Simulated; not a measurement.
## Charge state +2 of Si_i (4-fold void) in SiC (P6_3mc)

Wanted: the geometry of Si_i (4-fold void) at charge +2 in SiC (P6_3mc), and the states that it brings. We take a cell of 108 host atoms with 1 Si put in.

Method: plane-wave PAW DFT, r2SCAN; relaxation and single points of a defect supercell at fixed charge in a uniform background.

## (1) Set-up

The cell holds 109 atoms: 55 Si and 54 C. Its edges and angles: a = 9.236 Å, b = 9.236 Å, c = 15.108 Å, α = 90.0°, β = 90.0°, γ = 120.0°. It derives from SiC (space group P6_3mc). Nearest the centre at fractional (0.667, 0.667, 0.125): Si109 at 0.00 Å, Si100 at 1.89 Å, Si88 at 1.89 Å, Si52 at 1.89 Å, Si102 at 1.89 Å, C108 at 2.18 Å, C96 at 2.18 Å, C60 at 2.18 Å. The cell carries charge +2.

The host's dielectric constants go in as inputs: (7.09, 7.09, 7.35) for the electrons alone, (10.43, 10.43, 10.95) with the ions, computed on the host (DFPT, PBEsol, on the r2SCAN cell), and a cell off the functional's own equilibrium shifts the ionic part.

The cell's shortest repeat is 9.2 Å.

The total moment is held at 2 μB.

## (2) Geometry, r2SCAN

Each atom starts 0.05 Å or so off its site in a random direction: a symmetric start keeps its symmetry, and would miss off-centre moves and Jahn–Teller distortions. Forces are taken at one point at (¼, ¼, ¼). The cell holds 2 electrons fewer than the neutral one, with a uniform background that keeps it neutral on the whole. The moment is locked at 2 μB to get this spin state; other moments, where tried, are runs of their own.

File qp2_M2.relax/input.yaml:

```yaml
crystal:
  lattice:
    - [3.07866498, 0.0, 0.0]
    - [-1.53933249, 2.66620208, 0.0]
    - [0.0, 0.0, 15.1078644]
  atoms:
    - { symbol: Si, position: [0.33333333, 0.66666667, 0.8329854] }
    - { symbol: Si, position: [0.66666667, 0.33333333, 0.3329854] }
    - { symbol: Si, position: [0.66666667, 0.33333333, 0.66650102] }
    - { symbol: Si, position: [0.33333333, 0.66666667, 0.16650102] }
    - { symbol: Si, position: [0.0, 0.0, 0.49972248] }
    - { symbol: Si, position: [0.0, 0.0, 0.99972248] }
    - { symbol: C, position: [0.0, 0.0, 0.87436694] }
    - { symbol: C, position: [0.0, 0.0, 0.37436694] }
    - { symbol: C, position: [0.33333333, 0.66666667, 0.70799668] }
    - { symbol: C, position: [0.66666667, 0.33333333, 0.20799668] }
    - { symbol: C, position: [0.66666667, 0.33333333, 0.54152848] }
    - { symbol: C, position: [0.33333333, 0.66666667, 0.04152848] }
  supercell: [3, 3, 1]
  defects:
    - { interstitial: { symbol: Si, position: [0.666667, 0.666667, 0.124613] } }
total_charge: 2
basis:
  ecutwfc: 500
  xc_grid: 2
hamiltonian:
  xc: r2scan
  pseudopotentials: { kind: paw, paw: { folder: soft_1 } }
kpoints:
  mp_grid: { grid: [1, 1, 1], shift: [0.25, 0.25, 0.25] }
magnetization:
  spin_polarized: true
  initial_magnetization: 2
  spin_locking: { lock_magnetization: hard }
scf:
  occupations: { method: fixed }
  max_iter: 60
output:
  forces: true
  charged_corrections:
    epsilon: [7.09, 7.09, 7.35]
    static_epsilon: [10.43, 10.43, 10.95]
relax:
  f_tol: 0.02
  max_steps: 80
  random_displacement: { amplitude: 0.05, seed: 2398 }
checkpoint:
  write: "../qp2_M2.relax.run"
  compress: false
  write_wavefunctions: true
  write_every: 100000
```

The run is started by

```bash
> dft run input.yaml --threads 4 --pin off --max-ram 15073MiB --backend cpu --events-out ev --progress --plain --runs-dir out
```

Numbers of over 12 decimals in the logs are rounded to 6 here.

The log of the run:

```text
[... repeated set-up lines and file paths are left out, and long positions are rounded to six places ...]
Warning: This run holds its total moment fixed (magnetization.spin_locking.lock_magnetization: hard) and mixes its density by anderson or broyden (scf.mixing.algorithm, typed or taken by auto). [...]
Engine: dft, aarch64-unknown-linux-gnu
Pseudopotentials: kind: paw
Pseudopotential: Si, paw, valence charge 4, recommended cutoff 500 eV (meta_gga), soft_1/Si.paw
Pseudopotential: C, paw, valence charge 4, recommended cutoff 500 eV (meta_gga), soft_1/C.paw
Functional definition: r2SCAN
  parameter k0 = 0.174
  parameter k1 = 0.065
  parameter a1 = 4.9479
  exchange = r2scan_x(k0 = k0, k1 = k1, a1 = a1)
  correlation = r2scan_c
Crystal: 109 atoms, lattice volume = 1116.095 Å³
Basis set: ecut = 500 eV, 28399 PW (Γ), exchange–correlation on 144×144×240 points (8 copies of the dense FFT grid, shifted against one another)
Bands: 327, of which v1, the nominal top of the filled ones, is band 217 counted from 1 (216 counted from 0)
Symmetry: 1 space group operations
k-points: 1
Non-local potential: Si, projectors of the file, l = 0: 2, l = 1: 2, l = 2: 1
Non-local potential: C, projectors of the file, l = 0: 2, l = 1: 2, l = 2: 1
PAW form: soft (Blöchl's): semilocal exchange-correlation on the pseudo side does not see the compensation charge
PAW frozen core: Si, regenerated for the run's functional (the file was generated under x = pbe(κ = 0.804, μ = 0.219515), c = pbe(β = 0.066725))
PAW frozen core: C, regenerated for the run's functional (the file was generated under x = pbe(κ = 0.804, μ = 0.219515), c = pbe(β = 0.066725))
PAW one-centre angular grid: Si, 302 points (default); XC on 160 Gauss nodes
PAW one-centre angular grid: C, 302 points (default); XC on 219 of its mesh's 2255 points in the sphere
Initial density: superposition of atomic densities (chi_scale 0.1, normalization cell)
Starting moments: Σ|m| = 2 μB on 109 of 109 sites
Initial wavefunctions: pseudopotential atomic-orbital guess
Functional: x = r2scan, c = r2scan; τ floored in thin density (d = 2e-4 eV/Å³)
SCF iter   1: F=—  HF=-48851.721116 eV  |F-HF|=—  |Δ(HF+E_count)|=         —  Δρ=7.26e-2 (↑7.26e-2 ↓7.24e-2)  dr2=2.91e2  dr2_τ=7.44e0  dr2_m=2.04e-1  M=2.000 μB ∫|m|=2.015 μB  β_m=1.20  ethr=3.10e-3  ⟨swp⟩=6.0  Hψ=2240  notcnv=0  defer=212
preconditioner: auto → Resta (q_TF=auto, 2.331 Å⁻¹)  ε∞=3.8  [insulator: Δε(μ)=0.083 eV  Ē_g=13.734 eV  n_scr=244 (ndim 8)  ℏωp=23.2 eV  f_vac=0.000  ε∞_Penn≈3.8]
spin=Collinear: Resta preconditioning applied to the charge; magnetization (m = ρ↑ − ρ↓) channel mixes plain (no charge-response kernel on spin).
SCF iter   2: F=—  HF=-48794.334648 eV  |F-HF|=—  |Δ(HF+E_count)|=    5.74e1  Δρ=4.22e-2 (↑4.22e-2 ↓4.21e-2)  dr2=9.57e1  dr2_τ=3.94e-1  dr2_m=6.78e-3  M=2.000 μB ∫|m|=2.152 μB  β_m=1.20  ethr=3.10e-3  ⟨swp⟩=3.0  Hψ=1126  notcnv=0  defer=213  κ⁻¹=1.0e0(r=1)
SCF iter   3: F=—  HF=-48776.320954 eV  |F-HF|=—  |Δ(HF+E_count)|=    1.80e1  Δρ=1.59e-2 (↑1.58e-2 ↓1.59e-2)  dr2=7.95e0  dr2_τ=3.53e-2  dr2_m=7.44e-3  M=2.000 μB ∫|m|=2.242 μB  β_m=1.20  ethr=3.10e-3  ⟨swp⟩=3.0  Hψ=1015  notcnv=0  defer=212  κ⁻¹=6.1e-2(r=2)
SCF iter   4: F=—  HF=-48777.114522 eV  |F-HF|=—  |Δ(HF+E_count)|=   7.94e-1  Δρ=1.06e-2 (↑1.06e-2 ↓1.05e-2)  dr2=2.90e0  dr2_τ=1.54e-2  dr2_m=1.00e-2  M=2.000 μB ∫|m|=2.191 μB  β_m=1.20  ethr=1.83e-3  ⟨swp⟩=3.0  Hψ=997  notcnv=0  defer=216  κ⁻¹=4.1e-3(r=3)
SCF iter   5: F=—  HF=-48777.601189 eV  |F-HF|=—  |Δ(HF+E_count)|=   4.87e-1  Δρ=3.12e-3 (↑3.12e-3 ↓2.45e-3)  dr2=4.25e-1  dr2_τ=1.80e-3  dr2_m=1.31e-2  M=2.000 μB ∫|m|=2.137 μB  β_m=1.20  ethr=6.68e-4  ⟨swp⟩=4.0  Hψ=1011  notcnv=0  defer=216  κ⁻¹=4.3e-4(r=4)
SCF iter   6: F=—  HF=-48777.611057 eV  |F-HF|=—  |Δ(HF+E_count)|=   9.87e-3  Δρ=2.47e-3 (↑2.47e-3 ↓1.81e-3)  dr2=2.45e-1  dr2_τ=6.51e-4  dr2_m=5.21e-3  M=2.000 μB ∫|m|=2.120 μB  β_m=1.20  ethr=9.80e-5  ⟨swp⟩=4.0  Hψ=894  notcnv=0  defer=216  κ⁻¹=3.1e-4(r=5)
SCF iter   7: F=—  HF=-48777.604180 eV  |F-HF|=—  |Δ(HF+E_count)|=   6.88e-3  Δρ=1.64e-3 (↑1.64e-3 ↓1.14e-3)  dr2=8.18e-2  dr2_τ=3.37e-4  dr2_m=3.57e-3  M=2.000 μB ∫|m|=2.119 μB  β_m=1.20  ethr=5.64e-5  ⟨swp⟩=4.0  Hψ=1059  notcnv=0  defer=216  κ⁻¹=6.8e-5(r=6)
SCF iter   8: F=—  HF=-48777.599722 eV  |F-HF|=—  |Δ(HF+E_count)|=   4.46e-3  Δρ=1.13e-3 (↑1.13e-3 ↓7.05e-4)  dr2=4.13e-2  dr2_τ=2.12e-4  dr2_m=1.12e-3  M=2.000 μB ∫|m|=2.108 μB  β_m=1.20  ethr=1.88e-5  ⟨swp⟩=4.0  Hψ=1008  notcnv=0  defer=216  κ⁻¹=3.6e-5(r=7)
SCF iter   9: F=—  HF=-48777.593178 eV  |F-HF|=—  |Δ(HF+E_count)|=   6.54e-3  Δρ=4.50e-4 (↑4.24e-4 ↓4.50e-4)  dr2=5.74e-3  dr2_τ=5.11e-5  dr2_m=6.73e-4  M=2.000 μB ∫|m|=2.114 μB  β_m=1.20  ethr=9.52e-6  ⟨swp⟩=4.0  Hψ=1058  notcnv=0  defer=216  κ⁻¹=3.3e-5(r=8)
SCF iter  10: F=—  HF=-48777.596572 eV  |F-HF|=—  |Δ(HF+E_count)|=   3.39e-3  Δρ=5.14e-4 (↑5.14e-4 ↓2.74e-4)  dr2=5.94e-3  dr2_τ=5.63e-5  dr2_m=1.04e-3  M=2.000 μB ∫|m|=2.114 μB  β_m=1.20  ethr=1.32e-6  ⟨swp⟩=3.0  Hψ=1106  notcnv=0  defer=216  κ⁻¹=2.1e-5(r=8)
SCF iter  11: F=—  HF=-48777.599175 eV  |F-HF|=—  |Δ(HF+E_count)|=   2.60e-3  Δρ=6.82e-4 (↑6.82e-4 ↓2.04e-4)  dr2=8.98e-3  dr2_τ=7.75e-5  dr2_m=1.46e-3  M=2.000 μB ∫|m|=2.116 μB  β_m=1.20  ethr=1.32e-6  ⟨swp⟩=3.0  Hψ=1053  notcnv=0  defer=216  κ⁻¹=6.3e-5(r=8)
SCF iter  12: F=—  HF=-48777.599815 eV  |F-HF|=—  |Δ(HF+E_count)|=   6.41e-4  Δρ=6.50e-4 (↑6.50e-4 ↓2.10e-4)  dr2=8.07e-3  dr2_τ=6.89e-5  dr2_m=1.30e-3  M=2.000 μB ∫|m|=2.116 μB  β_m=1.20  ethr=1.32e-6  ⟨swp⟩=2.5  Hψ=885  notcnv=0  defer=216  κ⁻¹=4.2e-6(r=8)
SCF iter  13: F=—  HF=-48777.600824 eV  |F-HF|=—  |Δ(HF+E_count)|=   1.01e-3  Δρ=5.62e-4 (↑5.62e-4 ↓2.11e-4)  dr2=6.28e-3  dr2_τ=5.20e-5  dr2_m=9.57e-4  M=2.000 μB ∫|m|=2.117 μB  β_m=1.20  ethr=1.32e-6  ⟨swp⟩=3.0  Hψ=1050  notcnv=0  defer=216  κ⁻¹=3.5e-5(r=8)
SCF iter  14: F=—  HF=-48777.603092 eV  |F-HF|=—  |Δ(HF+E_count)|=   2.27e-3  Δρ=2.73e-4 (↑2.73e-4 ↓1.80e-4)  dr2=2.39e-3  dr2_τ=1.54e-5  dr2_m=1.98e-4  M=2.000 μB ∫|m|=2.121 μB  β_m=1.20  ethr=1.32e-6  ⟨swp⟩=4.0  Hψ=1330  notcnv=0  defer=216  κ⁻¹=4.2e-5(r=8)
SCF iter  15: F=—  HF=-48777.603376 eV  |F-HF|=—  |Δ(HF+E_count)|=   2.84e-4  Δρ=3.33e-4 (↑3.33e-4 ↓1.20e-4)  dr2=2.18e-3  dr2_τ=1.77e-5  dr2_m=2.54e-4  M=2.000 μB ∫|m|=2.119 μB  β_m=1.20  ethr=5.52e-7  ⟨swp⟩=3.0  Hψ=1155  notcnv=0  defer=216  κ⁻¹=1.5e-4(r=8)
SCF iter  16: F=—  HF=-48777.603704 eV  |F-HF|=—  |Δ(HF+E_count)|=   3.28e-4  Δρ=1.04e-4 (↑1.04e-4 ↓9.57e-5)  dr2=3.25e-4  dr2_τ=2.05e-6  dr2_m=1.13e-5  M=2.000 μB ∫|m|=2.122 μB  β_m=1.20  ethr=5.03e-7  ⟨swp⟩=4.0  Hψ=1272  notcnv=0  defer=216  κ⁻¹=1.9e-4(r=8)
[...]
relax step  14: F+E_penalty+E_count = -48787.67572819 eV  Δ(F+E_penalty+E_count) = +8.103e-2 eV  max|allowed force component| = 6.553e-1 eV/Å  Δτ_max = 0.2000 Å  (9 SCF iters, dr2 threshold 2.88e-6 eV, rejected (line search))
relax step  15: F+E_penalty+E_count = -48787.76522574 eV  Δ(F+E_penalty+E_count) = -8.468e-3 eV  max|allowed force component| = 1.398e-1 eV/Å  Δτ_max = 0.0498 Å  (11 SCF iters, accepted)
relax step  16: F+E_penalty+E_count = -48787.76619140 eV  Δ(F+E_penalty+E_count) = -9.657e-4 eV  max|allowed force component| = 6.817e-2 eV/Å  Δτ_max = 0.0179 Å  (8 SCF iters, dr2 threshold 1.38e-6 eV, accepted)
relax step  17: F+E_penalty+E_count = -48787.76675523 eV  Δ(F+E_penalty+E_count) = -5.638e-4 eV  max|allowed force component| = 4.451e-2 eV/Å  Δτ_max = 0.0179 Å  (8 SCF iters, dr2 threshold 1.11e-6 eV, accepted)
relax step  18: F+E_penalty+E_count = -48787.76764169 eV  Δ(F+E_penalty+E_count) = -8.865e-4 eV  max|allowed force component| = 9.178e-3 eV/Å  Δτ_max = 0.0054 Å  (7 SCF iters, dr2 threshold 4.71e-7 eV, accepted)
iter 1 solved again at ethr=8.68e-12 eV; its pass at ethr=3.10e-3 eV (dr2=3.77e-8 eV) is discarded
SCF iter   1: F=—  HF=-48787.767642 eV  |F-HF|=—  |Δ(HF+E_count)|=         —  Δρ=1.20e-6 (↑1.13e-6 ↓1.20e-6)  dr2=3.77e-8  dr2_τ=3.40e-10  dr2_m=2.27e-9  M=2.000 μB ∫|m|=2.193 μB  β_m=1.20  ethr=8.68e-12  ⟨swp⟩=1.0  Hψ=1474  notcnv=0  defer=209
SCF iter   2: F=-48787.767642 eV  HF=-48787.767642 eV  |F-HF|=1.65e-8  |Δ(HF+E_count)|=   2.49e-8  Δρ=8.25e-7 (↑8.02e-7 ↓8.25e-7)  dr2=1.84e-8  dr2_τ=1.22e-10  dr2_m=1.93e-10  M=2.000 μB ∫|m|=2.193 μB  ethr=8.68e-12  ⟨swp⟩=2.0  Hψ=1860  notcnv=0
SCF 19 converged in 2 iterations: F = -48787.767642 eV  dr2 = 1.84e-8
relax step  19: F+E_penalty+E_count = -48787.76764170 eV  Δ(F+E_penalty+E_count) = -1.221e-8 eV  max|allowed force component| = 9.178e-3 eV/Å  Δτ_max = 0.0000 Å  (2 SCF iters, accepted)
NSCF: frozen V_eff on 1 k-points
the band table was solved once a step of the walk had ended and its energy, with any forces and stress, was formed, with the checks that follow a solve (3356 applications of the Hamiltonian). They found nothing against the state; [...]
iter 1 solved again at ethr=4.25e-12 eV; its pass at ethr=3.10e-3 eV (dr2=1.84e-8 eV) is discarded
SCF iter   1: F=—  HF=-48787.767642 eV  |F-HF|=—  |Δ(HF+E_count)|=         —  Δρ=8.25e-7 (↑8.02e-7 ↓8.25e-7)  dr2=1.84e-8  dr2_τ=1.22e-10  dr2_m=1.93e-10  M=2.000 μB ∫|m|=2.193 μB  β_m=1.20  ethr=4.25e-12  ⟨swp⟩=1.0  Hψ=1822  notcnv=0
SCF iter   2: F=-48787.767642 eV  HF=-48787.767642 eV  |F-HF|=1.04e-8  |Δ(HF+E_count)|=   8.51e-9  Δρ=6.14e-7 (↑6.09e-7 ↓6.14e-7)  dr2=1.04e-8  dr2_τ=6.58e-11  dr2_m=1.71e-11  M=2.000 μB ∫|m|=2.193 μB  ethr=4.25e-12  ⟨swp⟩=3.0  Hψ=1261  notcnv=0
SCF 20 converged in 2 iterations: F = -48787.767642 eV  dr2 = 1.04e-8
NSCF: frozen V_eff on 1 k-points
the band table was solved once a step of the walk had ended and its energy, with any forces and stress, was formed, with the checks that follow a solve (2117 applications of the Hamiltonian). They found nothing against the state; [...]
SCF converged after 2 iterations
Stability not checked: this state was not tested for a lower state beside it, because the mixer in use, unlike msr1, does not test its closes by its own steps (another_mixer; see scf.mixing.algorithm and scf.lower_state_search)
Magnetization: 2.0000 μB (218.0000 up, 216.0000 down)
Absolute magnetization: 2.1971 μB (∫|ρ↑−ρ↓|, with the PAW one-centre terms)
Spin contamination: 0.0098 ħ² per cell (⟨S²⟩ above its minimum at these occupations)
Per-site moments (μB) at R_I (Å): [(0.010529, 0.772421), (0.00018486, 0.774391), (2.1738902633624604e-5, 0.773204), [... 106 left out ...]
Free energy (F): -48787.767642 eV
Harris-Foulkes:  -48787.767642 eV  (|F-HF|=1.04e-8)
Internal energy: -48787.767642 eV  (E = F + TS)
E sigma→0 (E₀):  -48787.767642 eV
Fermi energy:    10.464999 (↑ 10.464999, ↓ 9.318317) eV
--- Per-component energies (eV) ---
  E_band       = 1422.155787
  E_kinetic    = 7244.840056
  E_local      = -5099.603773  (includes V_loc(G=0)·N_el)
  E_nonlocal   = 2398.442711
  E_hartree    = 1742.088546
  E_xc         = -5519.360367
  E_vxc        = -6397.976060  (∫ρ·V_xc dr)
  E_paw        = -33991.698356  (= ΣΔE_a)
  E_vpaw       = -505.280666  (= ΣTr[D̂ρ^β])
  E_aug_tail   = 0.000819  (compensation charges beyond the density's cutoff)
  E_vtau       = 297.555580  (kinetic-family band-sum trace: ∫τ·v_τ [+ j·A + Jᵃ·Aᵃ] dr)
  E_ewald      = -15556.935668
  E_core_change = -5.541610  (= ΣΔE_core)
  E_smearing   = -0.000000  (= −TS)
  E_closure    = -0.000000  (closes the sum)
  E_deformation_potential = 36.613079  (in the stress; not in F)
  Σ components = -48787.767642   (vs F -48787.767642, Δ=0.00e0)
--- Forces (eV/Å), atoms counted from 1 ---
  atom   1  Si     0.00099006     0.00217760     0.00132776
  atom   2  Si     0.00040278     0.00041305     0.00137252
  [... 49 atoms left out ...]
  atom  52  Si     0.00049730    -0.00086671     0.00146205
  [... 7 atoms left out ...]
  atom  60  C      0.00013855    -0.00300839    -0.00201856
  [... 9 atoms left out ...]
  atom  70  C      0.00120618    -0.00060395    -0.00248389
  [... 17 atoms left out ...]
  atom  88  Si     0.00169261    -0.00008662     0.00029065
  [... 7 atoms left out ...]
  atom  96  C      0.00261094    -0.00312886     0.00188487
  [... 3 atoms left out ...]
  atom 100  Si     0.00066164     0.00103334     0.00137414
  [... 1 atom left out ...]
  atom 102  Si    -0.00521434    -0.00915217    -0.00324036
  [... 3 atoms left out ...]
  atom 106  C      0.00040788    -0.00012902    -0.00096287
  [... 1 atom left out ...]
  atom 108  C     -0.00232466    -0.00297752    -0.00046916
  atom 109  Si    -0.00279895     0.00303345     0.00665334
  max |Σ_I F_I| component: 1.09e-2 eV/Å
--- Charged-cell corrections in eV (Makov–Payne, q = +2.000 e, ε = [10.430, 10.430, 10.950]) ---
  F (periodic)     = -48787.767642  (uncorrected; the corrections below are reported, never added to it)
  E_corr1          = +0.666091  (monopole, q²α_M/2ε̄L, of the cell on which ε is isotropic)
  F Makov-Payne    = -48787.101551  (F + E_corr1; no measured alignment; for a localised charge, not one spread in a band: unchecked)
  no potential alignment in this run, which stands beside a crystal: run the host's input off dft write-host-input, and read the two finished runs by dft place-levels (neither reads a slab, a wire or a sheet, whose cell leaves a vacuum)
--- Band table (eV) ---
  k-point 0 ↑: bands = ["-7.0353", "-6.2465", "-5.9982", "-5.8966", [... 319 left out ...] "18.2798", "18.2899", "18.3317", "18.3515"]
  k-point 0 ↓: bands = ["-6.8572", "-6.1881", "-5.9781", "-5.8648", [... 319 left out ...] "18.3064", "18.3151", "18.3572", "18.3766"]
--- Relaxed structure (19 steps of the walk, 18 accepted, 0 SCFs on fresh bases) ---
  F+E_penalty+E_count = -48787.76764170 eV   max|allowed force component| = 9.178e-3 eV/Å
  atoms:
    - { symbol: Si, position: [0.109326, 0.221864, 0.832660] }
    - { symbol: Si, position: [0.222130, 0.112999, 0.335071] }
    [... 49 atoms left out ...]
    - { symbol: Si, position: [0.445993, 0.556262, 0.173234] }
    [... 7 atoms left out ...]
    - { symbol: C, position: [0.446799, 0.554317, 0.041430] }
    [... 9 atoms left out ...]
    - { symbol: C, position: [0.557078, 0.782353, 0.210892] }
    [... 17 atoms left out ...]
    - { symbol: Si, position: [0.777100, 0.556211, 0.173460] }
    [... 7 atoms left out ...]
    - { symbol: C, position: [0.774908, 0.554170, 0.042079] }
    [... 3 atoms left out ...]
    - { symbol: Si, position: [0.785562, 0.904454, 0.177142] }
    [... 1 atom left out ...]
    - { symbol: Si, position: [0.592900, 0.521345, 0.950583] }
    [... 3 atoms left out ...]
    - { symbol: C, position: [0.891510, 0.782535, 0.211016] }
    [... 1 atom left out ...]
    - { symbol: C, position: [0.790111, 0.912786, 0.048954] }
    - { symbol: Si, position: [0.681648, 0.694564, 0.064202] }
```

It took 18 min on 4 threads of Arm Neoverse V2, shared host; peak memory 5.3 GiB.

Step by step:

```csv
step,energy less that of the first step (eV),largest force component (eV/Å)
1,0.0000,11.9706
2,-6.8772,3.0101
3,-8.0872,0.5164
4,-8.1248,0.4729
5,-8.2530,0.5553
6,-8.3604,1.6237
7,-8.7168,1.0727
8,-9.0803,1.8809
9,-9.4787,0.4762
10,-9.5993,0.5438
11,-9.7754,0.7455
12,-9.9883,0.7605
13,-10.1529,0.2020
14,-10.0719,0.6553
15,-10.1614,0.1398
16,-10.1624,0.0682
17,-10.1629,0.0445
18,-10.1638,0.0092
19,-10.1638,0.0092
```

Relaxation step 14 was tried and not accepted.

The atoms that moved most (Å, from the sites as typed, ahead of the random displacement, the mean shift of all atoms taken out):

```csv
atom,dx,dy,dz,length
Si102,-0.010,-1.164,-0.742,1.380
Si109,0.010,0.221,-0.912,0.938
C108,0.004,0.189,0.113,0.221
Si100,0.000,0.123,0.162,0.203
C103,0.007,-0.036,-0.192,0.196
Si85,0.080,0.001,-0.130,0.152
Si49,-0.070,0.001,-0.134,0.151
C82,-0.004,0.088,0.085,0.122
```

The largest force component ends at 0.0092 eV/Å, within the tolerance of 0.02 eV/Å. The energy fell by 10.16 eV, counted from the randomly displaced start.

Neighbours of Si109 at the end:

```csv
atom,distance (Å)
C108,1.761
C96,1.911
C60,1.921
Si102,2.206
Si100,2.394
Si88,2.502
Si52,2.510
C106,2.786
C70,2.797
```

Among the bonds that opened: Si102–C108 1.89 to 3.47 Å.

Among the atoms that came to bonding distance: Si102–Si49 2.51 Å (from 3.08); Si102–Si54 2.36 Å (from 3.08); Si102–Si85 2.52 Å (from 3.08).

(Continued in part 2 of 2.)

[Logs are printed without paths, hosts, clocks, repeated set-up lines and the standing remarks that a program may print on its own settings, such as how far it seeks lower states.]

[Hosts, paths, dates, database ids (printed as entryN), source tags and the programs' standing remarks are cut or masked in the printed files.]

[A defect's name tells the site on which it was built; relaxed atoms can leave that site.]

[For some hosts the program warned that the k-mesh of the response run may be too coarse for force constants and the static dielectric constant; such warnings are not shown here.]
